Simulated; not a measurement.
# The substitutional impurity Sc_Si in SiC (P6_3mc) at charge −1

Wanted: the geometry of Sc_Si at charge −1 in SiC (P6_3mc), and the states that it brings. We take a cell of 108 host atoms with 1 Si taken out and 1 Sc put in.

Method: plane-wave PAW DFT, r2SCAN; relaxation and single points of a defect supercell at fixed charge in a uniform background.

**1. The starting structure**

The cell holds 108 atoms: 53 Si, 54 C and 1 Sc. Its edges and angles: a = 9.236 Å, b = 9.236 Å, c = 15.108 Å, α = 90.0°, β = 90.0°, γ = 120.0°. It derives from SiC (space group P6_3mc). Nearest the centre at fractional (0.667, 0.667, 0.500): Sc101 at 0.00 Å, C71 at 1.89 Å, C107 at 1.89 Å, C59 at 1.89 Å, C104 at 1.89 Å, Si77 at 3.08 Å, Si53 at 3.08 Å, Si5 at 3.08 Å. The cell carries charge −1.

Screening for the image-charge correction: ε∞ = (7.09, 7.09, 7.35), ε0 = (10.43, 10.43, 10.95), computed on the host (DFPT, PBEsol, on the r2SCAN cell), and a cell off the functional's own equilibrium shifts the ionic part.

The cell's shortest repeat is 9.2 Å.

**2. Geometry, r2SCAN**

Each atom starts 0.05 Å or so off its site in a random direction: a symmetric start keeps its symmetry, and would miss off-centre moves and Jahn–Teller distortions. Forces are taken at one point at (¼, ¼, ¼). The cell holds 1 electron more than the neutral one, with a uniform background that keeps it neutral on the whole.

Input file qm1.relax/input.yaml:

```yaml
crystal:
  lattice:
    - [3.07866498, 0.0, 0.0]
    - [-1.53933249, 2.66620208, 0.0]
    - [0.0, 0.0, 15.1078644]
  atoms:
    - { symbol: Si, position: [0.33333333, 0.66666667, 0.8329854] }
    - { symbol: Si, position: [0.66666667, 0.33333333, 0.3329854] }
    - { symbol: Si, position: [0.66666667, 0.33333333, 0.66650102] }
    - { symbol: Si, position: [0.33333333, 0.66666667, 0.16650102] }
    - { symbol: Si, position: [0.0, 0.0, 0.49972248] }
    - { symbol: Si, position: [0.0, 0.0, 0.99972248] }
    - { symbol: C, position: [0.0, 0.0, 0.87436694] }
    - { symbol: C, position: [0.0, 0.0, 0.37436694] }
    - { symbol: C, position: [0.33333333, 0.66666667, 0.70799668] }
    - { symbol: C, position: [0.66666667, 0.33333333, 0.20799668] }
    - { symbol: C, position: [0.66666667, 0.33333333, 0.54152848] }
    - { symbol: C, position: [0.33333333, 0.66666667, 0.04152848] }
  supercell: [3, 3, 1]
  defects: [{ substitution: { at: 100, symbol: Sc } }]
total_charge: -1
basis:
  ecutwfc: 500
  xc_grid: 2
hamiltonian:
  xc: r2scan
  pseudopotentials: { kind: paw, paw: { folder: soft_1 } }
kpoints:
  mp_grid: { grid: [1, 1, 1], shift: [0.25, 0.25, 0.25] }
scf:
  occupations: { method: fixed }
  max_iter: 60
output:
  forces: true
  charged_corrections:
    epsilon: [7.09, 7.09, 7.35]
    static_epsilon: [10.43, 10.43, 10.95]
relax:
  f_tol: 0.02
  max_steps: 80
  random_displacement: { amplitude: 0.05, seed: 6257 }
checkpoint:
  write: "../qm1.relax.run"
  compress: false
  write_wavefunctions: true
  write_every: 100000
```

Run with:

```console
> dft run input.yaml --threads 4 --pin off --max-ram 15073MiB --backend cpu --events-out ev --progress --plain --runs-dir out
```

Numbers of over 12 decimals in the logs are rounded to 6 here.

Output:

```text
[... repeated set-up lines and file paths are left out, and long positions are rounded to six places ...]
Engine: dft, aarch64-unknown-linux-gnu
Pseudopotentials: kind: paw
Pseudopotential: Si, paw, valence charge 4, recommended cutoff 500 eV (meta_gga), soft_1/Si.paw
Pseudopotential: C, paw, valence charge 4, recommended cutoff 500 eV (meta_gga), soft_1/C.paw
Pseudopotential: Sc, paw, valence charge 11, recommended cutoff 500 eV (meta_gga), soft_1/Sc.paw
Functional definition: r2SCAN
  parameter k0 = 0.174
  parameter k1 = 0.065
  parameter a1 = 4.9479
  exchange = r2scan_x(k0 = k0, k1 = k1, a1 = a1)
  correlation = r2scan_c
Crystal: 108 atoms, lattice volume = 1116.095 Å³
Basis set: ecut = 500 eV, 28399 PW (Γ), exchange–correlation on 144×144×240 points (8 copies of the dense FFT grid, shifted against one another)
Bands: 328, of which v1, the nominal top of the filled ones, is band 220 counted from 1 (219 counted from 0)
Symmetry: 1 space group operations
k-points: 1
Non-local potential: Si, projectors of the file, l = 0: 2, l = 1: 2, l = 2: 1
Non-local potential: C, projectors of the file, l = 0: 2, l = 1: 2, l = 2: 1
Non-local potential: Sc, projectors of the file, l = 0: 3, l = 1: 2, l = 2: 3, l = 3: 1
PAW form: soft (Blöchl's): semilocal exchange-correlation on the pseudo side does not see the compensation charge
PAW frozen core: Si, regenerated for the run's functional (the file was generated under x = pbe(κ = 0.804, μ = 0.219515), c = pbe(β = 0.066725))
PAW frozen core: C, regenerated for the run's functional (the file was generated under x = pbe(κ = 0.804, μ = 0.219515), c = pbe(β = 0.066725))
PAW frozen core: Sc, regenerated for the run's functional (the file was generated under x = pbe(κ = 0.804, μ = 0.219515), c = pbe(β = 0.066725))
PAW one-centre angular grid: Si, 302 points (default); XC on 160 Gauss nodes
PAW one-centre angular grid: C, 302 points (default); XC on 219 of its mesh's 2255 points in the sphere
PAW one-centre angular grid: Sc, 590 points (default); XC on 224 Gauss nodes
Initial density: superposition of atomic densities (chi_scale 0.1, normalization cell, long waves kept (reshape's long-wave potential 0.35 eV rms))
Initial wavefunctions: pseudopotential atomic-orbital guess
Functional: x = r2scan, c = r2scan; τ floored in thin density (d = 2e-4 eV/Å³)
SCF iter   1: F=—  HF=-49682.865215 eV  |F-HF|=—  |Δ(HF+E_count)|=         —  Δρ=1.34e-1  dr2=2.67e2  dr2_τ=2.82e1  ethr=3.10e-3  ⟨swp⟩=5.0  Hψ=1118  notcnv=0  defer=106
preconditioner: auto → Resta (q_TF=auto, 2.336 Å⁻¹)  ε∞=3.9  [insulator: Δε(μ)=2.767 eV  Ē_g=13.452 eV  n_scr=244 (ndim 8)  ℏωp=23.1 eV  f_vac=0.000  ε∞_Penn≈3.9]
SCF iter   2: F=—  HF=-49616.725241 eV  |F-HF|=—  |Δ(HF+E_count)|=    6.61e1  Δρ=4.99e-2  dr2=2.77e1  dr2_τ=2.77e0  ethr=3.10e-3  ⟨swp⟩=4.0  Hψ=687  notcnv=0  defer=106
SCF iter   3: F=—  HF=-49617.965856 eV  |F-HF|=—  |Δ(HF+E_count)|=    1.24e0  Δρ=1.88e-2  dr2=2.58e0  dr2_τ=8.31e-2  ethr=3.10e-3  ⟨swp⟩=3.0  Hψ=434  notcnv=0  defer=106
SCF iter   4: F=—  HF=-49618.497918 eV  |F-HF|=—  |Δ(HF+E_count)|=   5.32e-1  Δρ=2.61e-3  dr2=8.80e-2  dr2_τ=1.14e-2  ethr=5.87e-4  ⟨swp⟩=3.0  Hψ=556  notcnv=0  defer=106
SCF iter   5: F=—  HF=-49618.488945 eV  |F-HF|=—  |Δ(HF+E_count)|=   8.97e-3  Δρ=7.53e-4  dr2=4.62e-3  dr2_τ=5.13e-4  ethr=2.00e-5  ⟨swp⟩=3.0  Hψ=451  notcnv=0  defer=106
SCF iter   6: F=—  HF=-49618.490200 eV  |F-HF|=—  |Δ(HF+E_count)|=   1.26e-3  Δρ=1.77e-4  dr2=3.74e-4  dr2_τ=2.77e-5  ethr=1.05e-6  ⟨swp⟩=2.0  Hψ=548  notcnv=0  defer=106
SCF iter   7: F=—  HF=-49618.490277 eV  |F-HF|=—  |Δ(HF+E_count)|=   7.72e-5  Δρ=5.26e-5  dr2=3.17e-5  dr2_τ=1.98e-6  ethr=8.50e-8  ⟨swp⟩=2.0  Hψ=391  notcnv=0  defer=106
SCF iter   8: F=-49618.490280 eV  HF=-49618.490281 eV  |F-HF|=1.03e-6  |Δ(HF+E_count)|=   3.42e-6  Δρ=1.29e-5  dr2=2.36e-6  dr2_τ=1.66e-7  ethr=2.27e-9  ⟨swp⟩=5.0  Hψ=979  notcnv=0
SCF 1 converged in 8 iterations: F = -49618.490280 eV  dr2 = 2.36e-6
  greatest PAW one-centre occupation: 0.998 electrons in one spin orbital (limit 2), on the Sc atom at site 100 (counted from 0), in its partial waves of l = 0
relax step   1: F+E_penalty+E_count = -49618.49027980 eV  Δ(F+E_penalty+E_count) = +0.000e0 eV  max|allowed force component| = 8.881e0 eV/Å  Δτ_max = 0.0000 Å  (8 SCF iters, dr2 threshold 1.00e-5 eV, accepted)
[... the SCF cycles and remarks between the steps are left out from here to the last step ...]
relax step   2: F+E_penalty+E_count = -49623.54107041 eV  Δ(F+E_penalty+E_count) = -5.051e0 eV  max|allowed force component| = 3.023e0 eV/Å  Δτ_max = 0.1660 Å  (6 SCF iters, dr2 threshold 1.00e-4 eV, accepted)
relax step   3: F+E_penalty+E_count = -49624.78449530 eV  Δ(F+E_penalty+E_count) = -1.243e0 eV  max|allowed force component| = 2.251e-1 eV/Å  Δτ_max = 0.0983 Å  (6 SCF iters, dr2 threshold 1.00e-4 eV, accepted)
relax step   4: F+E_penalty+E_count = -49624.79974542 eV  Δ(F+E_penalty+E_count) = -1.525e-2 eV  max|allowed force component| = 4.944e-2 eV/Å  Δτ_max = 0.0114 Å  (5 SCF iters, dr2 threshold 3.17e-6 eV, accepted)
SCF iter   1: F=—  HF=-49624.800854 eV  |F-HF|=—  |Δ(HF+E_count)|=         —  Δρ=1.72e-4  dr2=3.89e-4  dr2_τ=3.24e-4  ethr=1.10e-6  ⟨swp⟩=5.0  Hψ=582  notcnv=0  defer=106
SCF iter   2: F=—  HF=-49624.800862 eV  |F-HF|=—  |Δ(HF+E_count)|=   8.34e-6  Δρ=9.00e-5  dr2=8.82e-5  dr2_τ=1.69e-6  ethr=8.84e-8  ⟨swp⟩=3.0  Hψ=594  notcnv=0  defer=106
SCF iter   3: F=—  HF=-49624.800388 eV  |F-HF|=—  |Δ(HF+E_count)|=   4.74e-4  Δρ=2.30e-5  dr2=6.20e-6  dr2_τ=6.30e-7  ethr=2.01e-8  ⟨swp⟩=2.0  Hψ=444  notcnv=0  defer=103
SCF iter   4: F=—  HF=-49624.800388 eV  |F-HF|=—  |Δ(HF+E_count)|=   1.31e-7  Δρ=7.23e-6  dr2=4.75e-7  dr2_τ=4.59e-8  ethr=1.41e-9  ⟨swp⟩=3.0  Hψ=446  notcnv=0  defer=103
SCF iter   5: F=-49624.800388 eV  HF=-49624.800388 eV  |F-HF|=5.33e-9  |Δ(HF+E_count)|=   1.43e-7  Δρ=1.83e-6  dr2=3.28e-8  dr2_τ=3.46e-9  ethr=2.27e-11  ⟨swp⟩=5.0  Hψ=964  notcnv=0
SCF 5 converged in 5 iterations: F = -49624.800388 eV  dr2 = 3.28e-8
relax step   5: F+E_penalty+E_count = -49624.80038792 eV  Δ(F+E_penalty+E_count) = -6.425e-4 eV  max|allowed force component| = 5.700e-3 eV/Å  Δτ_max = 0.0032 Å  (5 SCF iters, accepted)
NSCF: frozen V_eff on 1 k-points
the band table was solved once a step of the walk had ended and its energy, with any forces and stress, was formed, with the checks that follow a solve (1698 applications of the Hamiltonian). They found nothing against the state; [...]
iter 1 solved again at ethr=7.44e-12 eV; its pass at ethr=3.10e-3 eV (dr2=3.27e-8 eV) is discarded
SCF iter   1: F=—  HF=-49624.800388 eV  |F-HF|=—  |Δ(HF+E_count)|=         —  Δρ=1.83e-6  dr2=3.28e-8  dr2_τ=3.46e-9  ethr=7.44e-12  ⟨swp⟩=1.0  Hψ=913  notcnv=0
SCF iter   2: F=-49624.800388 eV  HF=-49624.800388 eV  |F-HF|=6.21e-9  |Δ(HF+E_count)|=   7.01e-9  Δρ=1.06e-6  dr2=9.55e-9  dr2_τ=3.44e-10  ethr=7.44e-12  ⟨swp⟩=4.0  Hψ=736  notcnv=0
SCF 6 converged in 2 iterations: F = -49624.800388 eV  dr2 = 9.55e-9
NSCF: frozen V_eff on 1 k-points
the band table was solved once a step of the walk had ended and its energy, with any forces and stress, was formed, with the checks that follow a solve (1058 applications of the Hamiltonian). They found nothing against the state; [...]
SCF converged after 2 iterations
Free energy (F): -49624.800388 eV
Harris-Foulkes:  -49624.800388 eV  (|F-HF|=6.21e-9)
Internal energy: -49624.800388 eV  (E = F + TS)
E sigma→0 (E₀):  -49624.800388 eV
Fermi energy:    9.695412 eV
--- Per-component energies (eV) ---
  E_band       = 1239.196250
  E_kinetic    = 7414.573822
  E_local      = -6181.252079  (includes V_loc(G=0)·N_el)
  E_nonlocal   = 2505.509379
  E_hartree    = 2166.809028
  E_xc         = -5524.495584
  E_vxc        = -6450.608564  (∫ρ·V_xc dr)
  E_paw        = -33957.691335  (= ΣΔE_a)
  E_vpaw       = -685.290469  (= ΣTr[D̂ρ^β])
  E_aug_tail   = 0.000804  (compensation charges beyond the density's cutoff)
  E_vtau       = 302.645389  (kinetic-family band-sum trace: ∫τ·v_τ [+ j·A + Jᵃ·Aᵃ] dr)
  E_ewald      = -16042.627187
  E_core_change = -5.627235  (= ΣΔE_core)
  E_smearing   = -0.000000  (= −TS)
  E_closure    = 0.000000  (closes the sum)
  E_deformation_potential = -18.224609  (in the stress; not in F)
  Σ components = -49624.800388   (vs F -49624.800388, Δ=0.00e0)
--- Forces (eV/Å), atoms counted from 1 ---
  atom   1  Si     0.00047194     0.00170501    -0.00098431
  atom   2  Si     0.00106104    -0.00019753    -0.00020318
  [... 2 atoms left out ...]
  atom   5  Si     0.00039443    -0.00307159     0.00107811
  [... 47 atoms left out ...]
  atom  53  Si     0.00022859    -0.00214255     0.00056279
  [... 5 atoms left out ...]
  atom  59  C     -0.00193034    -0.00071097     0.00085122
  [... 5 atoms left out ...]
  atom  65  Si    -0.00439041     0.00092568    -0.00147295
  [... 5 atoms left out ...]
  atom  71  C      0.00553444    -0.00128719    -0.00460969
  [... 5 atoms left out ...]
  atom  77  Si    -0.00504950     0.00011561    -0.00025542
  [... 11 atoms left out ...]
  atom  89  Si     0.00165369    -0.00080094    -0.00131285
  [... 11 atoms left out ...]
  atom 101  Sc    -0.00015099    -0.00317035    -0.00030967
  [... 2 atoms left out ...]
  atom 104  C     -0.00340427     0.00046916    -0.00444768
  [... 2 atoms left out ...]
  atom 107  C      0.00236663     0.00359499     0.00295647
  [... 1 atom left out ...]
  max |Σ_I F_I| component: 6.89e-2 eV/Å
--- Charged-cell corrections in eV (Makov–Payne, q = -1.000 e, ε = [10.430, 10.430, 10.950]) ---
  F (periodic)     = -49624.800388  (uncorrected; the corrections below are reported, never added to it)
  E_corr1          = +0.166523  (monopole, q²α_M/2ε̄L, of the cell on which ε is isotropic)
  F Makov-Payne    = -49624.633865  (F + E_corr1; no measured alignment; for a localised charge, not one spread in a band: unchecked)
  no potential alignment in this run, which stands beside a crystal: run the host's input off dft write-host-input, and read the two finished runs by dft place-levels (neither reads a slab, a wire or a sheet, whose cell leaves a vacuum)
--- Band table (eV) ---
  k-point 0: bands = ["-39.2737", "-17.1595", "-17.1388", "-17.1164", [... 320 left out ...] "18.1283", "18.1562", "18.1771", "18.2068"]
--- Relaxed structure (5 steps of the walk, 5 accepted, 0 SCFs on fresh bases) ---
  F+E_penalty+E_count = -49624.80038792 eV   max|allowed force component| = 5.700e-3 eV/Å
  atoms:
    - { symbol: Si, position: [0.111830, 0.221655, 0.832427] }
    - { symbol: Si, position: [0.222089, 0.111445, 0.333001] }
    [... 2 atoms left out ...]
    - { symbol: Si, position: [0.002154, -0.000464, 0.500744] }
    [... 47 atoms left out ...]
    - { symbol: Si, position: [0.334008, 0.331371, 0.500756] }
    [... 5 atoms left out ...]
    - { symbol: C, position: [0.545585, 0.423304, 0.546435] }
    [... 5 atoms left out ...]
    - { symbol: Si, position: [0.333097, 0.669537, 0.500532] }
    [... 5 atoms left out ...]
    - { symbol: C, position: [0.544173, 0.789408, 0.546511] }
    [... 5 atoms left out ...]
    - { symbol: Si, position: [0.664043, 0.000452, 0.500530] }
    [... 11 atoms left out ...]
    - { symbol: Si, position: [0.664436, 0.332046, 0.500675] }
    [... 11 atoms left out ...]
    - { symbol: Sc, position: [0.665184, 0.668160, 0.497256] }
    [... 2 atoms left out ...]
    - { symbol: C, position: [0.666244, 0.667371, 0.358926] }
    [... 2 atoms left out ...]
    - { symbol: C, position: [0.910199, 0.787991, 0.546404] }
    [... 1 atom left out ...]
```

Wall time 3.1 min (4 threads of Arm Neoverse V1, shared host); peak memory 3.1 GiB.

Step by step:

| step | energy less that of the first step (eV) | largest force component (eV/Å) |
| --- | --- | --- |
| 1 | 0.0000 | 8.8810 |
| 2 | -5.0508 | 3.0226 |
| 3 | -6.2942 | 0.2251 |
| 4 | -6.3095 | 0.0494 |
| 5 | -6.3101 | 0.0057 |

The atoms that moved most (Å, from the sites as typed, ahead of the random displacement, the mean shift of all atoms taken out):

| atom | dx | dy | dz | length |
| --- | --- | --- | --- | --- |
| C104 | -0.010 | 0.006 | -0.230 | 0.230 |
| C71 | -0.162 | 0.094 | 0.078 | 0.203 |
| C59 | 0.003 | -0.168 | 0.077 | 0.185 |
| C107 | 0.147 | 0.082 | 0.077 | 0.185 |
| C70 | -0.022 | 0.013 | -0.039 | 0.046 |
| Si62 | -0.007 | 0.005 | -0.043 | 0.044 |
| Sc101 | -0.023 | 0.013 | -0.034 | 0.043 |
| C58 | -0.004 | -0.020 | -0.038 | 0.043 |

The largest force component ends at 0.0057 eV/Å, within the tolerance of 0.02 eV/Å. The energy fell by 6.31 eV, counted from the randomly displaced start.

Neighbours of Sc101 at the end:

| atom | distance (Å) |
| --- | --- |
| C71 | 2.076 |
| C104 | 2.090 |
| C59 | 2.095 |
| C107 | 2.096 |
| Si65 | 3.074 |
| Si77 | 3.075 |
| Si62 | 3.080 |
| Si53 | 3.085 |
| Si5 | 3.087 |
| Si50 | 3.094 |
| Si98 | 3.095 |
| Si89 | 3.101 |
| Si29 | 3.102 |
| Si63 | 3.119 |
| Si51 | 3.138 |
| Si99 | 3.138 |

(Continued in part 2 of 2.)

[Logs are printed without paths, hosts, clocks, repeated set-up lines and the standing remarks that a program may print on its own settings, such as how far it seeks lower states.]

[Hosts, paths, dates, database ids (printed as entryN), source tags and the programs' standing remarks are cut or masked in the printed files.]

[A defect's name tells the site on which it was built; relaxed atoms can leave that site.]

[For some hosts the program warned that the k-mesh of the response run may be too coarse for force constants and the static dielectric constant; such warnings are not shown here.]
